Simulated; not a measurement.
The system is ZnBr2 (model structure).

The cell holds 3 atoms: 2 Br and 1 Zn. Its edges and angles: a = 3.798 Å, b = 3.798 Å, c = 17.970 Å, α = 90.0°, β = 90.0°, γ = 60.0°. All Mn replaced by Zn in a single layer of MnBr2. Vacuum lies along c.

```xyz
3
Lattice="3.7980 0.0000 0.0000 1.8990 3.2892 0.0000 0.0000 0.0000 17.9700" Properties=species:S:1:pos:R:3
Br    3.7980    2.1928    7.5015
Br    1.8990    1.0964   10.4685
Zn    0.0000    0.0000    8.9850
```

Computed with an electronic-structure code: DFT, PBE, plane-wave PAW, default files, scalar-relativistic, independent-particle optical response without local fields. Settings: response mesh 18×18×1, line width 0.15 eV, cutoff 420 eV, fixed occupations, geometry relaxed. Values taken over the cell's volume include its vacuum. Excitons and phonon-assisted transitions are missing, and so are local fields; PBE gaps are as a rule too small, which pulls the onset down and the polarisability up.

Q: Give the absorbance of the free sheet against photon energy at this level of theory.

Light drives vertical transitions, so the absorption sets in only above the least direct gap, 3.54 eV, apart from the broadening. Distinct peaks of the absorbance of the free sheet, E ∥ x or y stand at 5.20 and 6.60 eV; the one at 6.6 eV is strongest. It passes 3 % of its top at 3.7 eV.

Absorbance of the free sheet, E ∥ x or y against photon energy; read off at these points:

| photon energy (eV) | absorbance of the free sheet, E ∥ x or y (%) |
| --- | --- |
| 3.2 | 5.9e-5 |
| 3.4 | 0.0143 |
| 3.6 | 0.286 |
| 3.8 | 1.74 |
| 4.0 | 3.02 |
| 4.2 | 3.24 |
| 4.4 | 3.42 |
| 4.6 | 4.00 |
| 4.8 | 4.87 |
| 5.0 | 10.3 |
| 5.2 | 15.4 |
| 5.4 | 9.51 |
| 5.6 | 8.17 |
| 5.8 | 7.90 |
| 6.0 | 7.74 |
| 6.2 | 10.5 |
| 6.4 | 15.0 |
| 6.6 | 19.5 |
| 6.8 | 16.2 |

Measured cost: 15 s on 4 threads of Arm Neoverse V1, shared host (SCF and optical response, PBE, ZnBr2, 3 atoms, k-mesh 7×7×1, cutoff 420 eV, dense mesh 18×18×1).

[Logs are printed without paths, hosts, clocks, repeated set-up lines and the standing remarks that a program may print on its own settings, such as how far it seeks lower states.]

[Hosts, paths, dates, database ids (printed as entryN), source tags and the programs' standing remarks are cut or masked in the printed files.]
